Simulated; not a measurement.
**Formation energy and levels of the substitutional impurity Ni_Si in SiO2 (P3_121)**

Aim: at which Fermi levels does Ni_Si in SiO2 (P3_121) change its charge? The model is a cell of 72 host atoms with 1 Si taken out and 1 Ni put in.

Method: place-levels on r2SCAN runs: charge-transition levels and formation energies with image-charge correction and potential alignment at the atomic sites; PAW set soft_1.

### 1. Starting point

The cell holds 72 atoms: 23 Si, 48 O and 1 Ni. Its edges and angles: a = 9.842 Å, b = 9.842 Å, c = 10.833 Å, α = 90.0°, β = 90.0°, γ = 120.0°. It derives from SiO2 (space group P3_121). Nearest the centre at fractional (0.266, 0.266, 0.500): Ni10 at 0.00 Å, O9 at 1.61 Å, O14 at 1.61 Å, O16 at 1.62 Å, O4 at 1.62 Å, Si30 at 3.06 Å, Si38 at 3.06 Å, Si12 at 3.06 Å.

The host's dielectric constants go in as inputs: (2.49, 2.49, 2.52) for the electrons alone, (4.64, 4.64, 4.86) with the ions, computed on the host (DFPT, PBEsol, on the r2SCAN cell), and a cell off the functional's own equilibrium shifts the ionic part.

The cell's shortest repeat is 9.8 Å.

### 2. What was run first

A transition level is the Fermi level at which two charge states cost the same, so each charge needs its own total energy, at its own relaxed structure.

Random displacements of about 0.05 Å break the site symmetry at the start, so that the relaxation can reach a distorted minimum if there is one. Forces are taken at one point at (¼, ¼, ¼). The cell holds 2 electrons more than the neutral one, with a uniform background that keeps it neutral on the whole.

The sampling was tested on the host first: at the k-points planned (1x1x1 shifted 0.25 0.25 0.25) its energy lies 0.000 eV an atom from the dense-mesh value, under the bound of 0.02 eV set for this test; that bounds the host's error, not the defect's.

One state's input; the others differ in charge, spin, start and seed, and in occupations where the table says so.

The input, qm2.relax_smeared/input.yaml:

```yaml
crystal:
  lattice:
    - [9.84220413, 0.0, 0.0]
    - [-4.92110207, 8.52359881, 0.0]
    - [0.0, 0.0, 10.83306953]
  atoms:
    - { symbol: Si, position: [0.26551436, 0.26551436, 0.0] }
    - { symbol: Si, position: [0.0, 0.23448564, 0.33333333] }
[... 1 atom line left out ...]
    - { symbol: O, position: [0.13451903, 0.2066065, 0.39229212] }
[... 1 atom line left out ...]
    - { symbol: O, position: [0.07208747, 0.36548097, 0.22562545] }
[... 1 atom line left out ...]
    - { symbol: O, position: [0.36548097, 0.07208747, 0.27437455] }
    - { symbol: O, position: [0.42791253, 0.2933935, 0.44104122] }
    - { symbol: Ni, position: [0.26551436, 0.26551436, 0.5] }
[... 1 atom line left out ...]
    - { symbol: Si, position: [0.23448564, 0.0, 0.66666667] }
[... 1 atom line left out ...]
    - { symbol: O, position: [0.2933935, 0.42791253, 0.55895878] }
    - { symbol: O, position: [0.07208747, 0.36548097, 0.72562545] }
    - { symbol: O, position: [0.2066065, 0.13451903, 0.60770788] }
    - { symbol: O, position: [0.36548097, 0.07208747, 0.77437455] }
[... 8 atom lines left out ...]
    - { symbol: O, position: [0.36548097, 0.57208747, 0.27437455] }
[... 3 atom lines left out ...]
    - { symbol: Si, position: [0.23448564, 0.5, 0.66666667] }
[... 1 atom line left out ...]
    - { symbol: O, position: [0.2933935, 0.92791253, 0.55895878] }
[... 1 atom line left out ...]
    - { symbol: O, position: [0.2066065, 0.63451903, 0.60770788] }
    - { symbol: O, position: [0.36548097, 0.57208747, 0.77437455] }
[... 2 atom lines left out ...]
    - { symbol: Si, position: [0.5, 0.23448564, 0.33333333] }
[... 3 atom lines left out ...]
    - { symbol: O, position: [0.57208747, 0.36548097, 0.22562545] }
[... 2 atom lines left out ...]
    - { symbol: O, position: [0.92791253, 0.2933935, 0.44104122] }
[... 5 atom lines left out ...]
    - { symbol: O, position: [0.57208747, 0.36548097, 0.72562545] }
[... 20 atom lines left out ...]
    - { symbol: O, position: [0.92791253, 0.7933935, 0.94104122] }
  host:
    repeats: [2, 2, 2]
    atoms:
      - { symbol: Si, position: [0.53102872, 0.53102872, 0.0] }
      - { symbol: Si, position: [0.0, 0.46897128, 0.66666667] }
      # ... 7 more atoms of the perfect host
total_charge: -2
basis:
  ecutwfc: 500
  xc_grid: 2
hamiltonian:
  xc: r2scan
  pseudopotentials: { kind: paw, paw: { folder: soft_1 } }
kpoints:
  mp_grid: { grid: [1, 1, 1], shift: [0.25, 0.25, 0.25] }
scf:
  occupations: { method: fermi_dirac, width: 0.01 }
  max_iter: 80
output:
  forces: true
  charged_corrections:
    epsilon: [2.49, 2.49, 2.52]
    static_epsilon: [4.64, 4.64, 4.86]
    defect_position: [0.265514, 0.265514, 0.5]
relax:
  f_tol: 0.02
  max_steps: 80
  random_displacement: { amplitude: 0.05, seed: 3703 }
checkpoint:
  write: "../qm2.relax_smeared.run"
  compress: false
  write_wavefunctions: true
  write_every: 100000
```

Command:

```console
> dft run input.yaml --threads 4 --pin off --max-ram 15073MiB --backend cpu --events-out ev --progress --plain --runs-dir out
```

The relaxed structure is kept and the sampling changed to a 2×2×2 shifted mesh.

The run of this state that the levels use, under r2SCAN:

The input, qm2.point/input.yaml:

```yaml
crystal:
  checkpoint: "../qm2.relax_smeared.run"
  host: checkpoint
total_charge: -2
basis:
  ecutwfc: 500
  xc_grid: 2
hamiltonian:
  xc: r2scan
  pseudopotentials: { kind: paw, paw: { folder: soft_1 } }
kpoints:
  mp_grid: { grid: [2, 2, 2], shift: [0.5, 0.5, 0.5] }
scf:
  occupations: { method: fermi_dirac, width: 0.01 }
  max_iter: 80
output:
  forces: true
  eigenvalues: true
  charged_corrections:
    epsilon: [2.49, 2.49, 2.52]
    static_epsilon: [4.64, 4.64, 4.86]
    defect_position: [0.265514, 0.265514, 0.5]
  eigenstates: { localisation: true }
  populations: true
checkpoint:
  read: "../qm2.relax_smeared.run"
  write: "../qm2.point.run"
  compress: false
  write_wavefunctions: false
  write_every: 100000
```

Relaxations under r2SCAN at one point at (¼, ¼, ¼); times on 4 threads of Arm Neoverse V1, shared host:

| charge | moment (μB) | occupations | outcome | steps | largest displacement against the far atoms (Å) | time |
| --- | --- | --- | --- | --- | --- | --- |
| −2 | 0 | fixed | not converged | - | - | 96 s |
| −2 | 0 | fermi-dirac | converged | 12 | 0.72 | 6.4 min |
| −2 | 2 | fixed | converged | 13 | 0.55 | 17 min |
| −1 | 1 | fixed | converged | 13 | 0.42 | 15 min |
| −1 | 3 | fixed | converged | 7 | 0.33 | 5.9 min |
| 0 | 0 | fixed | converged | 9 | 0.40 | 3.7 min |
| 0 | 4 | fixed | converged | 6 | 0.28 | 5.8 min |
| 0 | 2 | fixed | converged | 7 | 0.36 | 8.8 min |
| +1 | 1 | fixed | converged | 11 | 0.32 | 14 min |
| +1 | 5 | fixed | converged | 7 | 0.17 | 6 min |
| +1 | 3 | fixed | converged | 7 | 0.34 | 6.4 min |

Single points under r2SCAN at a 2×2×2 shifted mesh; times on 4 threads of Arm Neoverse V1, shared host:

| charge | moment (μB) | occupations | outcome | time |
| --- | --- | --- | --- | --- |
| −2 | 0 | fermi-dirac | converged | 1.8 min |
| −2 | 2 | fermi-dirac | converged | 3.7 min |
| −1 | 1 | fermi-dirac | converged | 3.7 min |
| −1 | 3 | fermi-dirac | converged | 3.5 min |
| 0 | 0 | fermi-dirac | converged | 1.9 min |
| 0 | 4 | fermi-dirac | converged | 4 min |
| 0 | 2 | fermi-dirac | converged | 6.5 min |
| +1 | 1 | fermi-dirac | converged | 5.1 min |
| +1 | 5 | fermi-dirac | converged | 4.2 min |
| +1 | 3 | fermi-dirac | converged | 4.9 min |

Distances (Å) from Ni10 to the nearest atoms after relaxation with r2SCAN:

| charge | moment (μB) | 1. | 2. | 3. | 4. | 5. | 6. |
| --- | --- | --- | --- | --- | --- | --- | --- |
| −2 | 0 | O 1.83 | O 1.83 | O 1.88 | O 1.88 | Si 3.02 | Si 3.02 |
| −2 | 2 | O 1.90 | O 1.91 | O 1.92 | O 1.93 | Si 3.03 | Si 3.09 |
| −1 | 1 | O 1.79 | O 1.81 | O 1.83 | O 1.83 | Si 3.07 | Si 3.09 |
| −1 | 3 | O 1.81 | O 1.81 | O 1.82 | O 1.82 | Si 3.08 | Si 3.08 |
| 0 | 0 | O 1.75 | O 1.75 | O 1.75 | O 1.75 | Si 3.07 | Si 3.07 |
| 0 | 4 | O 1.78 | O 1.78 | O 1.78 | O 1.78 | Si 3.11 | Si 3.11 |
| 0 | 2 | O 1.75 | O 1.75 | O 1.76 | O 1.76 | Si 3.08 | Si 3.08 |
| +1 | 1 | O 1.73 | O 1.73 | O 1.73 | O 1.74 | Si 3.10 | Si 3.10 |
| +1 | 5 | O 1.75 | O 1.75 | O 1.76 | O 1.76 | Si 3.17 | Si 3.17 |
| +1 | 3 | O 1.74 | O 1.74 | O 1.75 | O 1.75 | Si 3.11 | Si 3.11 |

### 3. Placing the levels, r2SCAN

A charged cell interacts with its images and the background, and its potential has another zero than the host's. place-levels removes the first by a point-charge model, screened by the static dielectric constant since the ions have relaxed around the charge, and the second by comparing potentials at atoms far from the defect.

The host is a run of the defect-free crystal in the same cutoffs, grids and k-points, so that basis and sampling errors cancel in part in the differences. The host is run in a cell of 9 atoms on a matching mesh. Its band edges are searched through the zone by a band path, so the gap is smaller than, or equal to, that on the mesh. Chemical potentials are energies per atom of Si (diamond) and Ni (fcc), run with the same functional and cutoff.

The input, levels.point.yaml:

```yaml
host:
  run: host.point.run
states: [qm2.point.run, qm2_M2.point.run, qm1_M1.point.run, qm1_M3.point.run, q0.point.run, q0_M4.point.run, q0_M2.point.run, qp1_M1.point.run, qp1_M5.point.run, qp1_M3.point.run]
geometry_from:
  qm2.point.run: qm2.relax_smeared.run
  qm2_M2.point.run: qm2_M2.relax.run
  qm1_M1.point.run: qm1_M1.relax.run
  qm1_M3.point.run: qm1_M3.relax.run
  q0.point.run: q0.relax.run
  q0_M4.point.run: q0_M4.relax.run
  q0_M2.point.run: q0_M2.relax.run
  qp1_M1.point.run: qp1_M1.relax.run
  qp1_M5.point.run: qp1_M5.relax.run
  qp1_M3.point.run: qp1_M3.relax.run
  host.point.run: host.relax.run
chemical_potentials:
  Si:
    energy: -639.06578
    dataset: <sha256 of the dataset>
  Ni:
    energy: -5845.291662
    dataset: "<sha256 of the dataset>"
epsilon: [2.49, 2.49, 2.52]
static_epsilon: [4.64, 4.64, 4.86]
vertical:
  - { from: qm2.point.run, to: qm2.point_neutral.run }
  - { from: qm2_M2.point.run, to: qm2_M2.point_neutral.run }
  - { from: qm1_M1.point.run, to: qm1_M1.point_neutral.run }
  - { from: qm1_M3.point.run, to: qm1_M3.point_neutral.run }
  - { from: qp1_M1.point.run, to: qp1_M1.point_neutral.run }
  - { from: qp1_M5.point.run, to: qp1_M5.point_neutral.run }
  - { from: qp1_M3.point.run, to: qp1_M3.point_neutral.run }
```

Command:

```console
> dft place-levels levels.point.yaml -- --threads 4 --pin off --max-ram 15073MiB
```

Numbers of over 12 decimals in the logs are rounded to 6 here.

Output:

```text
[... repeated set-up lines and file paths are left out, and long positions are rounded to six places ...]
(+1/0) 0.135 eV above the valence edge, 6.467 eV under the conduction edge
(0/-1) 1.671 eV above the valence edge, 4.930 eV under the conduction edge
(-1/-2) 4.720 eV above the valence edge, 1.882 eV under the conduction edge
formation energy of charge +1: +8.993 eV with the Fermi level at the valence edge
formation energy of charge 0: +9.128 eV with the Fermi level at the valence edge
formation energy of charge -1: +10.800 eV with the Fermi level at the valence edge
formation energy of charge -2: +15.520 eV with the Fermi level at the valence edge
vertical -2 to 0: no energy, since no alignment is typed
  the change from vertical[0].from (qm2.point.run) to vertical[0].to (qm2.point_neutral.run): by its potential at epsilon [2.49, 2.49, 2.52] it stands at 0.263 0.264 0.500, with an rms radius of about 2.2 Å (1.0 1.0 1.7 Å across the planes of the cell's [...]
vertical -2 to 0: no energy, since no alignment is typed
[...]
of vertical[2].from (qm1_M1.point.run): stability_check_not_made
  of vertical[3].from (qm1_M3.point.run): its displacements don't fall off away from the defect: farther atoms stand 0.046 Å off the host's places. [...]
  of vertical[3].to (qm1_M3.point_neutral.run): its displacements don't fall off away from the defect: farther atoms stand 0.046 Å off the host's places. [...]
  of vertical[4].from (qp1_M1.point.run): its displacements don't fall off away from the defect: farther atoms stand 0.033 Å off the host's places. [...]
  of vertical[4].to (qp1_M1.point_neutral.run): its displacements don't fall off away from the defect: farther atoms stand 0.033 Å off the host's places. [...]
  of vertical[5].from (qp1_M5.point.run): its displacements don't fall off away from the defect: farther atoms stand 0.045 Å off the host's places. [...]
  of vertical[5].to (qp1_M5.point_neutral.run): its displacements don't fall off away from the defect: farther atoms stand 0.045 Å off the host's places. [...]
  of vertical[6].from (qp1_M3.point.run): its displacements don't fall off away from the defect: farther atoms stand 0.043 Å off the host's places. [...]
  of vertical[6].to (qp1_M3.point_neutral.run): its displacements don't fall off away from the defect: farther atoms stand 0.043 Å off the host's places. [...]
```

Run time: 1.1 s. Hardware: 4 threads of Arm Neoverse V1, shared host.

Levels between the charges placed, in eV above the valence top:

|  | gap (eV) | (+1/0) | (0/−1) | (−1/−2) |
| --- | --- | --- | --- | --- |
| r2SCAN | 6.60 | 0.13 | 1.67 | 4.72 |

Corrections by state:

| charge | moment (μB) | image terms and alignment (eV) | band filling (eV) | ε used | over the lowest of its charge, as the program ranks them, band filling apart (eV) |
| --- | --- | --- | --- | --- | --- |
| +1 | 5.0 | 0.421 | - | principal values (4.64, 4.64, 4.86) | 0.000 |
| 0 | 4.0 | 0.000 | - | - | 0.000 |
| −1 | 3.0 | 0.334 | - | principal values (4.64, 4.64, 4.86) | 0.000 |
| −2 | 2.0 | 1.484 | - | principal values (4.64, 4.64, 4.86) | 0.000 |
| +1 | 3.0 | 0.418 | - | principal values (4.64, 4.64, 4.86) | 0.202 |
| +1 | 1.0 | 0.421 | - | principal values (4.64, 4.64, 4.86) | 0.358 |
| 0 | 2.0 | 0.000 | - | - | 0.151 |
| 0 | 0.0 | 0.000 | - | - | 0.804 |
| −1 | 1.0 | 0.332 | - | principal values (4.64, 4.64, 4.86) | 0.711 |
| −2 | 0.0 | 1.475 | - | principal values (4.64, 4.64, 4.86) | 1.537 |

The charged structures listed were also run neutral, and place-levels reads from each pair, by the potential or the spins, how wide the charge is by which they differ; that can be the carrier of either run.

| charge | rms radius (Å) | spread where it is widest against the cell (Å) | wide from (Å) | reading |
| --- | --- | --- | --- | --- |
| +1 | 2.1 | 1.43 | 1.88 | narrow |
| −1 | 2.5 | 1.32 | 1.48 | narrow |
| −2 | 2.5 | 1.33 | 1.48 | narrow |

The neutral runs of these pairs need not share the spin of the lowest neutral state, and very wide values only mean spread over the cell.

From the program's caveats on the states, each cut to its opening words:

- charge +1 (5 μB): its displacements don't fall off away from the defect: farther atoms stand 0.045 Å off the host's places
- charge +1 (5 μB), 0 (4 μB), −1 (3 μB), −2 (2 μB), +1 (3 μB), +1 (1 μB), 0 (2 μB), −1 (1 μB): flagged: stability check not made
- charge 0 (4 μB): its displacements don't fall off away from the defect: farther atoms stand 0.028 Å off the host's places
- charge −1 (3 μB): its alignment with the host at atomic sites is doubtful: the mean over the far sites moves by -0.0527 eV from their farther parts to their nearer, more than [...]
- charge −1 (3 μB): its displacements don't fall off away from the defect: farther atoms stand 0.046 Å off the host's places
- charge −2 (2 μB), −2: it parts from the run that its charge is read beside by 2 carriers, of which the mean alone is read, by its potential at epsilon [2.49, 2.49, 2.52], taken for [...]
- charge −2 (2 μB): its alignment with the host at atomic sites is doubtful: the mean over the far sites moves by -0.1103 eV from their farther parts to their nearer, more than [...]
- charge −2 (2 μB): its displacements don't fall off away from the defect: farther atoms stand 0.088 Å off the host's places
- charge +1 (3 μB): its alignment with the host at atomic sites is doubtful: the mean over the far sites moves by +0.0515 eV from their farther parts to their nearer, more than [...]
- charge +1 (3 μB): its displacements don't fall off away from the defect: farther atoms stand 0.043 Å off the host's places
- charge +1 (1 μB): its displacements don't fall off away from the defect: farther atoms stand 0.033 Å off the host's places
- charge 0 (2 μB): its displacements don't fall off away from the defect: farther atoms stand 0.041 Å off the host's places
- charge 0: its displacements don't fall off away from the defect: farther atoms stand 0.064 Å off the host's places
- charge −1 (1 μB): its alignment with the host at atomic sites is doubtful: the mean over the far sites moves by -0.0622 eV from their farther parts to their nearer, more than [...]

The host's formation energy from the elements is -3.018 eV per atom; it sets how far the chemical potentials can move.

Limit set by the element alone; other compounds of these elements are not counted. Chemical potentials from the elements' reference states: O 0.00 eV, Si -9.06 eV, Ni 0.00 eV. Formation energies (O-rich), with the Fermi level at the valence top and at the conduction bottom (gap 6.60 eV):

| charge | at valence top (eV) | at conduction bottom (eV) | correction included (eV) |
| --- | --- | --- | --- |
| +1 | -0.06 | 6.54 | 0.42 |
| 0 | 0.07 | 0.07 | 0.00 |
| −1 | 1.74 | -4.86 | 0.33 |
| −2 | 6.46 | -6.74 | 1.48 |

Fermi level (eV), lowest formation energy (eV) and a bar from the least value:
```
     0.00      -0.06 #############################
     0.60       0.07 ##############################
     1.20       0.07 ##############################
     1.80      -0.05 #############################
     2.40      -0.65 ###########################
     3.00      -1.25 ########################
     3.60      -1.86 #####################
     4.20      -2.46 ###################
     4.80      -3.14 ################
     5.40      -4.34 ###########
     6.00      -5.54 #####
     6.60      -6.74
```

Limit set by the element alone; other compounds of these elements are not counted. Chemical potentials from the elements' reference states: Si 0.00 eV, O -4.53 eV, Ni 0.00 eV. Formation energies (Si-rich), with the Fermi level at the valence top and at the conduction bottom (gap 6.60 eV):

| charge | at valence top (eV) | at conduction bottom (eV) | correction included (eV) |
| --- | --- | --- | --- |
| +1 | 8.99 | 15.60 | 0.42 |
| 0 | 9.13 | 9.13 | 0.00 |
| −1 | 10.80 | 4.20 | 0.33 |
| −2 | 15.52 | 2.32 | 1.48 |

```json
{"Fermi level (eV)": "0.00", "lowest formation energy (eV)": "8.99"}
{"Fermi level (eV)": "0.60", "lowest formation energy (eV)": "9.13"}
{"Fermi level (eV)": "1.20", "lowest formation energy (eV)": "9.13"}
{"Fermi level (eV)": "1.80", "lowest formation energy (eV)": "9.00"}
{"Fermi level (eV)": "2.40", "lowest formation energy (eV)": "8.40"}
{"Fermi level (eV)": "3.00", "lowest formation energy (eV)": "7.80"}
{"Fermi level (eV)": "3.60", "lowest formation energy (eV)": "7.20"}
{"Fermi level (eV)": "4.20", "lowest formation energy (eV)": "6.60"}
{"Fermi level (eV)": "4.80", "lowest formation energy (eV)": "5.91"}
{"Fermi level (eV)": "5.40", "lowest formation energy (eV)": "4.71"}
{"Fermi level (eV)": "6.00", "lowest formation energy (eV)": "3.52"}
{"Fermi level (eV)": "6.60", "lowest formation energy (eV)": "2.32"}
```

### 4. Summary of results

```
gap of the host                                                          : 6.60 eV (r2SCAN)
level (plus 1/0)                                                         : 0.13 eV above the valence top
level (0/minus 1)                                                        : 1.67 eV above the valence top
level (minus 1/minus 2)                                                  : 4.72 eV above the valence top
lowest of the charges placed, just above the valence top (0.02 eV)       : +1
lowest of the charges placed, just below the conduction bottom (0.02 eV) : −2
lowest formation energy at mid-gap of the charges run, O-rich            : -1.56 eV
lowest formation energy at mid-gap of the charges run, Si-rich           : 7.50 eV
```

**Reading.** Of the charges placed (−2, −1, 0 and +1), the lowest changes at 0.13 eV (+1/0), 1.67 eV (0/−1) and 4.72 eV (−1/−2) above the valence top, in a gap of 6.60 eV. (+1/0) lies nearer to a band edge than the share of the finite-size correction in it (0.42 eV), and that correction holds for a localised charge alone. (+1/0) lies 0.13 eV from a band edge, less than the doubt on such levels. Charges above +1 and below −2 were not placed, so these runs say nothing of levels that involve them. States placed: +1 at 5 μB, 3 μB and 1 μB; 0 at 4 μB, 2 μB and 0 μB; −1 at 3 μB and 1 μB; −2 at 2 μB and 0 μB. Other spin states or structures, where not listed, weren't placed. Ni is taken at its element; compounds, which aren't counted here, bound the chemical potentials and would shift these formation energies. The program doubts the alignment of potentials for at least one state, a sign that the cell is small. Keep in mind: r2SCAN makes the gap too small and tends to spread out bound carriers; where a gas molecule sets a chemical potential or the host's formation energy, its binding is uncorrected.

[Logs are printed without paths, hosts, clocks, repeated set-up lines and the standing remarks that a program may print on its own settings, such as how far it seeks lower states.]

[Hosts, paths, dates, database ids (printed as entryN), source tags and the programs' standing remarks are cut or masked in the printed files.]

[Where a table of states has a column of steps, it counts the stored structures, which are thinned; the runs took as many ionic steps or more.]

[A defect's name tells the site on which it was built; relaxed atoms can leave that site.]

[For some hosts the program warned that the k-mesh of the response run may be too coarse for force constants and the static dielectric constant; such warnings are not shown here.]
